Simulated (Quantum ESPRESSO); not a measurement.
# BN (P6_3/mmc): functionals and potentials for phonons, part 3 of 4

Wanted: the same phonon run on BN (P6_3/mmc) at several levels.

Quantum ESPRESSO 7.5; DFT LDA, scalar-relativistic, plane waves, PseudoDojo norm-conserving pseudopotentials.

So far, highest mode moved by the LO-TO term (cm⁻¹): step 7 (modes along a direction of q (1 0 0)) 1618.

The database entry behind the starting cell differs from later determinations by our own check (about 0.3 % short, minor phase), so it need not match the best structure at ambient conditions.

### Step 8. Modes along a direction of q (0 0 1)

Contents of dynmat.in:

```
&input
   fildyn = 'g.dyn'
   asr = 'crystal'
   fileig = 'dynmat.eig'
   q(1) = 0.0
   q(2) = 0.0
   q(3) = 1.0
/
```

On the command line:

```sh
dynmat.x -in dynmat.in > dynmat.out
```

What it wrote:

```text
[banners, grids, parts of the stress and lines that vanish by symmetry left out]
[banner, memory and clock lines left out]
Program DYNMAT v.7.5

     Reading Dynamical Matrix from file g.dyn
     ...Force constants read
     ...epsilon and Z* read
     Acoustic Sum Rule: || Z*(ASR) - Z*(orig)|| =    2.438189E-04
     Acoustic Sum Rule: ||dyn(ASR) - dyn(orig)||=    1.439561E-05

     Polarizability (A^3 units)
     multiply by 0.485423 for Clausius-Mossotti correction
        10.643960   -0.000000   -0.000000
         0.000000   10.643960    0.000000
         0.000000    0.000000    5.112982

     IR activities are in (D/A)^2/amu units

# mode   [cm-1]    [THz]      IR
    1     -0.00   -0.0000    0.0000
    2      0.00    0.0000    0.0000
[...]
11   1386.03   41.5521   55.0253
   12   1386.03   41.5521   55.0253

[end of the log left out, with the tail of the file of modes that dynmat.x writes under the same name]
```

It took 0.49 s on 1 thread of Arm Neoverse N1, shared host.

Read from the output:

- highest mode moved by the LO-TO term: 825.3 cm⁻¹

Zone-centre frequencies as printed; negative means imaginary. Modes:

| mode | frequency (cm⁻¹) |
| --- | --- |
| 1 | 0 |
| 2 | 0 |
| 3 | 0 |
| 4 | 50.49 |
| 5 | 50.49 |
| 6 | 114.3 |
| 7 | 817.3 |
| 8 | 825.3 |
| 9 | 1386 |
| 10 | 1386 |
| 11 | 1386 |
| 12 | 1386 |

The field moves one mode, from 756 to 825 cm⁻¹; the others stay.

### Step 9. Modes along a direction of q (1 1 1)

Contents of dynmat.in:

```
&input
   fildyn = 'g.dyn'
   asr = 'crystal'
   fileig = 'dynmat.eig'
   q(1) = 1.0
   q(2) = 1.0
   q(3) = 1.0
/
```

On the command line:

```sh
dynmat.x -in dynmat.in > dynmat.out
```

What it wrote:

```text
[banners, grids, parts of the stress and lines that vanish by symmetry left out]
[banner, memory and clock lines left out]
Program DYNMAT v.7.5

     Reading Dynamical Matrix from file g.dyn
     ...Force constants read
     ...epsilon and Z* read
     Acoustic Sum Rule: || Z*(ASR) - Z*(orig)|| =    2.438189E-04
     Acoustic Sum Rule: ||dyn(ASR) - dyn(orig)||=    1.439561E-05

     Polarizability (A^3 units)
     multiply by 0.485423 for Clausius-Mossotti correction
        10.643960   -0.000000   -0.000000
         0.000000   10.643960    0.000000
         0.000000    0.000000    5.112982

     IR activities are in (D/A)^2/amu units

# mode   [cm-1]    [THz]      IR
    1     -0.00   -0.0000    0.0000
    2     -0.00   -0.0000    0.0000
[...]
11   1386.03   41.5521   55.0253
   12   1570.49   47.0823   54.8352

[end of the log left out, with the tail of the file of modes that dynmat.x writes under the same name]
```

Run time: 0.49 s. Hardware: 1 thread.

This step gave:

* highest mode moved by the LO-TO term: 1570 cm⁻¹

Zone-centre frequencies as printed; negative means imaginary. Modes:

| mode | frequency (cm⁻¹) |
| --- | --- |
| 1 | 0 |
| 2 | 0 |
| 3 | 0 |
| 4 | 50.49 |
| 5 | 50.49 |
| 6 | 114.3 |
| 7 | 767.8 |
| 8 | 817.3 |
| 9 | 1386 |
| 10 | 1386 |
| 11 | 1386 |
| 12 | 1570 |

The field moves 2 modes; the highest of them now lies at 1570 cm⁻¹, where the highest that moved away lay at 1386.

### Step 10. Relaxation, PBE, PseudoDojo NC

Each level has its own equilibrium cell, and frequencies belong to that cell.

The potential files change with the level, under the same file names as before.

This step: DFT PBE, scalar-relativistic, plane waves, PseudoDojo norm-conserving pseudopotentials (Quantum ESPRESSO 7.5).

Contents of relax.in:

```
&control
   calculation = 'vc-relax'
   prefix = 'x'
   outdir = './tmp'
   pseudo_dir = './pseudo'
   tprnfor = .true.
   tstress = .true.
   forc_conv_thr = 2.0d-05
   etot_conv_thr = 1.0d-07
   nstep = 40
/
&system
   ibrav = 4
   celldm(1) = 4.70366401
   celldm(3) = 2.60383618
   nat = 4
   ntyp = 2
   ecutwfc = 101
   occupations = 'fixed'
   nbnd = 10
/
&electrons
   conv_thr = 1.0d-11
   mixing_beta = 0.7
   electron_maxstep = 100
/
&ions
/
&cell
   press_conv_thr = 0.2
/
ATOMIC_SPECIES
 B      10.8100  B.upf
 N      14.0070  N.upf
ATOMIC_POSITIONS crystal
 B      0.333333333   0.666666667   0.250000000
 B      0.666666667   0.333333333   0.750000000
 N      0.333333333   0.666666667   0.750000000
 N      0.666666667   0.333333333   0.250000000
K_POINTS automatic
 9 9 4 0 0 0
```

On the command line:

```sh
OMP_NUM_THREADS=1 mpirun -n 4 pw.x -nk 4 -in relax.in > relax.out
```

What it wrote:

```text
[banners, grids, parts of the stress and lines that vanish by symmetry left out]
[banner, memory and clock lines left out]
Program PWSCF v.7.5

[...]
kinetic-energy cutoff     =     101.0000  Ry
     charge density cutoff     =     404.0000  Ry
     scf convergence threshold =      1.0E-11
[...]
energy convergence thresh.=      1.0E-07
     force convergence thresh. =      2.0E-05
     press convergence thresh. =      2.0E-01
     Exchange-correlation= PBE
                           (   1   4   3   4   0   0   0)
[...]
24 Sym. Ops., with inversion, found (12 have fractional translation)
[...]
number of k points=    36
[...]
End of self-consistent calculation
[...]
highest occupied, lowest unoccupied level (ev):     5.0965    9.5297
!    total energy              =     -53.62774273 Ry
[...]
convergence has been achieved in  14 iterations
[...]
(   1   4   3   4   0   0   0)
[...]
24 Sym. Ops., with inversion, found (12 have fractional translation)
[...]
number of k points=    36
[...]
c_bands:  1 eigenvalues not converged
     c_bands:  1 eigenvalues not converged
[...]
End of self-consistent calculation
[...]
highest occupied, lowest unoccupied level (ev):     3.0797    7.6491
!    total energy              =     -53.63392607 Ry
[...]
convergence has been achieved in  19 iterations
[...]
atom    1 type  1   force =     0.00000000   -0.00000000   -0.00000000
     atom    2 type  1   force =    -0.00000000    0.00000000    0.00000000
     atom    3 type  2   force =     0.00000000    0.00000000    0.00000000
     atom    4 type  2   force =    -0.00000000    0.00000000   -0.00000000
     Total force =     0.000000     Total SCF correction =     0.000000
[...]
total   stress  (Ry/bohr**3)                   (kbar)     P=        0.80
[...]
XML data file, charge density, pseudopotentials, collected wavefunctions
```

It took 2.5 min on 4 MPI ranks.

Relaxation path:

| step | energy less that of the first step (eV) | largest force (eV/Å) | pressure (GPa) | volume (Å³) |
| --- | --- | --- | --- | --- |
| 1 | 0.0000 | 0.0000 | 7.96 | 34.77 |
| 2 | -0.0093 | 0.0000 | -4.40 | 36.20 |
| 3 | -0.0273 | 0.0000 | 0.49 | 35.83 |
| 4 | -0.0332 | 0.0000 | 1.62 | 36.01 |
| 5 | -0.0406 | 0.0000 | 2.11 | 36.39 |
| 6 | -0.0502 | 0.0000 | 2.18 | 37.02 |
| 7 | -0.0617 | 0.0000 | 1.83 | 38.03 |
| 8 | -0.0733 | 0.0000 | 1.09 | 39.59 |
| 9 | -0.0811 | 0.0000 | 0.15 | 41.77 |
| 10 | -0.0820 | 0.0000 | -0.11 | 42.75 |
| 11 | -0.0820 | 0.0000 | -0.06 | 42.85 |
| 12 | -0.0820 | 0.0000 | -0.02 | 42.85 |
| 13 | -0.0820 | 0.0000 | 0.00 | 42.84 |
| 14 | -0.0841 | 0.0000 | 0.08 | 42.84 |

| cell as run | before | after | change |
| --- | --- | --- | --- |
| a (Å) | 2.489 | 2.511 | +0.9 % |
| b (Å) | 2.489 | 2.511 | +0.9 % |
| c (Å) | 6.481 | 7.847 | +21.1 % |
| volume (Å³/atom) | 8.69 | 10.71 | +23.2 % |

The relaxed structure:

```cif
data_structure
_symmetry_space_group_name_H-M 'P 1'
_symmetry_Int_Tables_number 1
_cell_length_a 2.5110
_cell_length_b 2.5110
_cell_length_c 7.8465
_cell_angle_alpha 90.000
_cell_angle_beta 90.000
_cell_angle_gamma 120.000
_cell_volume 42.85
loop_
_atom_site_label
_atom_site_type_symbol
_atom_site_fract_x
_atom_site_fract_y
_atom_site_fract_z
_atom_site_occupancy
B1 B 0.33333 0.66667 0.25000 1
B2 B 0.66667 0.33333 0.75000 1
N3 N 0.33333 0.66667 0.75000 1
N4 N 0.66667 0.33333 0.25000 1
```

Numbers from this step:

```yaml
volume_per_atom: 10.71 Å³
pressure: 0.08033 GPa
gap_on_the_k_mesh: 4.569 eV
```

The volume changes by +23.2 % from the cell with which this run began.

### Step 11. Self-consistent run for the response, PBE, PseudoDojo NC

Contents of scf.in:

```
&control
   calculation = 'scf'
   prefix = 'x'
   outdir = './tmp'
   pseudo_dir = './pseudo'
   tprnfor = .true.
   tstress = .true.
/
&system
   ibrav = 4
   celldm(1) = 4.74509869
   celldm(3) = 3.12485863
   nat = 4
   ntyp = 2
   ecutwfc = 84.0
   occupations = 'fixed'
   nbnd = 10
/
&electrons
   conv_thr = 1.0d-12
   mixing_beta = 0.7
   electron_maxstep = 100
/
ATOMIC_SPECIES
 B      10.8100  B.upf
 N      14.0070  N.upf
ATOMIC_POSITIONS crystal
 B      0.333333333   0.666666667   0.250000000
 B      0.666666667   0.333333333   0.750000000
 N      0.333333333   0.666666667   0.750000000
 N      0.666666667   0.333333333   0.250000000
K_POINTS automatic
 9 9 4 0 0 0
```

On the command line:

```sh
OMP_NUM_THREADS=1 mpirun -n 4 pw.x -nk 4 -in scf.in > scf.out
```

What it wrote:

```text
[banners, grids, parts of the stress and lines that vanish by symmetry left out]
[banner, memory and clock lines left out]
Program PWSCF v.7.5

[...]
kinetic-energy cutoff     =      84.0000  Ry
     charge density cutoff     =     336.0000  Ry
     scf convergence threshold =      1.0E-12
[...]
Exchange-correlation= PBE
                           (   1   4   3   4   0   0   0)
[...]
24 Sym. Ops., with inversion, found (12 have fractional translation)
[...]
number of k points=    36
[...]
End of self-consistent calculation
[...]
highest occupied, lowest unoccupied level (ev):     3.0797    7.6492
!    total energy              =     -53.63388487 Ry
[...]
convergence has been achieved in  15 iterations
[...]
atom    1 type  1   force =     0.00000000    0.00000000    0.00000000
     atom    2 type  1   force =    -0.00000000    0.00000000    0.00000000
     atom    3 type  2   force =    -0.00000000   -0.00000000    0.00000000
     atom    4 type  2   force =    -0.00000000   -0.00000000   -0.00000000
     Total force =     0.000000     Total SCF correction =     0.000000
[...]
total   stress  (Ry/bohr**3)                   (kbar)     P=        0.91
[...]
XML data file, charge density, pseudopotentials, collected wavefunctions
```

The job ended after 21 s (4 MPI ranks).

Read from the output:

```
pressure          : 0.09067 GPa
gap on the k-mesh : 4.570 eV
```

### Step 12. Linear response at Γ, PBE, PseudoDojo NC

It starts from a fresh copy of the ground state of step 11.

Contents of ph.in:

```
phonons
&inputph
   prefix = 'x'
   outdir = './tmp'
   fildyn = 'g.dyn'
   tr2_ph = 1.0d-18
   epsil = .true.
/
0.000000000000 0.000000000000 0.000000000000
```

On the command line:

```sh
OMP_NUM_THREADS=1 mpirun -n 4 ph.x -nk 4 -in ph.in > ph.out
```

What it wrote:

```text
[banners, grids, parts of the stress and lines that vanish by symmetry left out]
[banner, memory and clock lines left out]
Program PHONON v.7.5

[...]
Exchange-correlation= PBE
                           (   1   4   3   4   0   0   0)
[...]
kinetic-energy cut-off    =      84.0000  Ry
     charge density cut-off    =     336.0000  Ry
     convergence threshold     =      1.0E-18
[...]
Exchange-correlation= PBE
                           (   1   4   3   4   0   0   0)
[...]
q = (   0.0000000   0.0000000   0.0000000 )
     25 Sym.Ops. (with q -> -q+G )
     G cutoff =  191.6329  (  30009 G-vectors)     FFT grid: ( 27, 27, 90)
     number of k points=    36
[...]
Mode symmetry, D_6h(6/mmm) point group:
[...]
Dielectric constant
[...]
End of electric fields calculation
          Dielectric constant in cartesian axis
          (       4.163602059       0.000000000       0.000000000 )
[...]
freq (    2) =       0.140401 [THz] =       4.683268 [cm-1]
     freq (    3) =       0.140401 [THz] =       4.683268 [cm-1]
     freq (    4) =       0.577679 [THz] =      19.269312 [cm-1]
     freq (    5) =       0.577679 [THz] =      19.269312 [cm-1]
     freq (    6) =       1.322907 [THz] =      44.127434 [cm-1]
     freq (    7) =      23.300895 [THz] =     777.234211 [cm-1]
     freq (    8) =      24.215274 [THz] =     807.734605 [cm-1]
     freq (    9) =      40.387631 [THz] =    1347.186372 [cm-1]
     freq (   10) =      40.387631 [THz] =    1347.186372 [cm-1]
     freq (   11) =      40.390595 [THz] =    1347.285212 [cm-1]
     freq (   12) =      40.390595 [THz] =    1347.285212 [cm-1]
[...]
Mode symmetry, D_6h(6/mmm) point group:
     freq (   1-   1) =          4.5  [cm-1]   --> A_2u            I
     freq (   2-   3) =          4.7  [cm-1]   --> E_1u            I
     freq (   4-   5) =         19.3  [cm-1]   --> E_2g            R
     freq (   6-   6) =         44.1  [cm-1]   --> B_1g
     freq (   7-   7) =        777.2  [cm-1]   --> A_2u            I
     freq (   8-   8) =        807.7  [cm-1]   --> B_1g
     freq (   9-  10) =       1347.2  [cm-1]   --> E_2g            R
     freq (  11-  12) =       1347.3  [cm-1]   --> E_1u            I
```

Elapsed: 6.2 min, on 4 MPI ranks; 25 min of CPU time.

Numbers from this step:

| Quantity | Value |
| --- | --- |
| miss of the charge sum rule | 8.00e-4 e |
| largest acoustic frequency at the zone centre before the sum rule | 4.68 cm⁻¹ |
| highest optical zone-centre mode (no LO-TO term) | 1347 cm⁻¹ |
| lowest optical zone-centre mode | 19.27 cm⁻¹ |
| mean high-frequency dielectric constant | 3.486 |
| largest Born charge in size (third of the trace) | 1.980 e |

Born charge (rows field, columns displacement), before the sum rule (e), principal values of the symmetric part by kind of site:

| atom | atoms with these values | low | middle | high | mean |
| --- | --- | --- | --- | --- | --- |
| B1 | 2 | 0.54 | 2.70 | 2.70 | 1.98 |
| N3 | 2 | -2.70 | -2.70 | -0.54 | -1.98 |

In full for B1:

```
2.70 0.00 0.00
0.00 2.70 0.00
0.00 0.00 0.54
```

The acoustic modes at Γ come out as far as 4.7 cm⁻¹ from zero, where they should vanish, a small numerical error; the Born charges miss their sum rule by 8.0e-4 e, which is good.

### Step 13. Zone-centre analysis, PBE, PseudoDojo NC

Contents of dynmat.in:

```
&input
   fildyn = 'g.dyn'
   asr = 'crystal'
   fileig = 'dynmat.eig'
   lperm = .true.
/
```

On the command line:

```sh
dynmat.x -in dynmat.in > dynmat.out
```

What it wrote:

```text
[banners, grids, parts of the stress and lines that vanish by symmetry left out]
[banner, memory and clock lines left out]
Program DYNMAT v.7.5

     Reading Dynamical Matrix from file g.dyn
     ...Force constants read
     ...epsilon and Z* read
     Acoustic Sum Rule: || Z*(ASR) - Z*(orig)|| =    5.103861E-04
     Acoustic Sum Rule: ||dyn(ASR) - dyn(orig)||=    5.727476E-05
     A direction for q was not specified:TO-LO splitting will be absent

     Polarizability (A^3 units)
     multiply by 0.546852 for Clausius-Mossotti correction
        10.786291    0.000000    0.000000
         0.000000   10.786291    0.000000
[...]
IR activities are in (D/A)^2/amu units

# mode   [cm-1]    [THz]      IR
    1     -0.00   -0.0000    0.0000
    2     -0.00   -0.0000    0.0000
[...]
11   1347.29   40.3907   55.1980
   12   1347.29   40.3907   55.1980

Electronic dielectric permittivity tensor (relative, adimensional)
[...]
... with zone-center polar mode contributions
[...]
0.000000    5.677357    0.000000
         0.000000    0.000000    2.310951

[end of the log left out, with the tail of the file of modes that dynmat.x writes under the same name]
```

Run time: 0.5 s. Hardware: 1 thread.

Numbers from this step:

```yaml
mean_static_dielectric_constant: 4.555
```

Unit eigenvectors of the mass-weighted matrix after the sum rule; no LO-TO term. Modes at Γ, with each element's share of the kinetic energy:

| mode | frequency (cm⁻¹) | B % | N % |
| --- | --- | --- | --- |
| 1 | 0.0 | 44 | 56 |
| 2 | 0.0 | 44 | 56 |
| 3 | 0.0 | 44 | 56 |
| 4 | 19.3 | 44 | 56 |
| 5 | 19.3 | 44 | 56 |
| 6 | 44.1 | 44 | 56 |
| 7 | 777.2 | 56 | 44 |
| 8 | 807.7 | 56 | 44 |
| 9 | 1347.2 | 56 | 44 |
| 10 | 1347.2 | 56 | 44 |
| 11 | 1347.3 | 56 | 44 |
| 12 | 1347.3 | 56 | 44 |

With PBE and PseudoDojo NC the highest optical mode lies at 1347 cm⁻¹, -2.8 % from the first level, in a cell 23.2 % larger.

(Part 3 of 4 ends here.)

[Host names and launcher messages were left out of these logs when they were recorded.]

[Logs are printed without paths, hosts, clocks, repeated set-up lines and the standing remarks that a program may print on its own settings, such as how far it seeks lower states.]

[Hosts, paths, dates, database ids (printed as entryN), source tags and the programs' standing remarks are cut or masked in the printed files.]
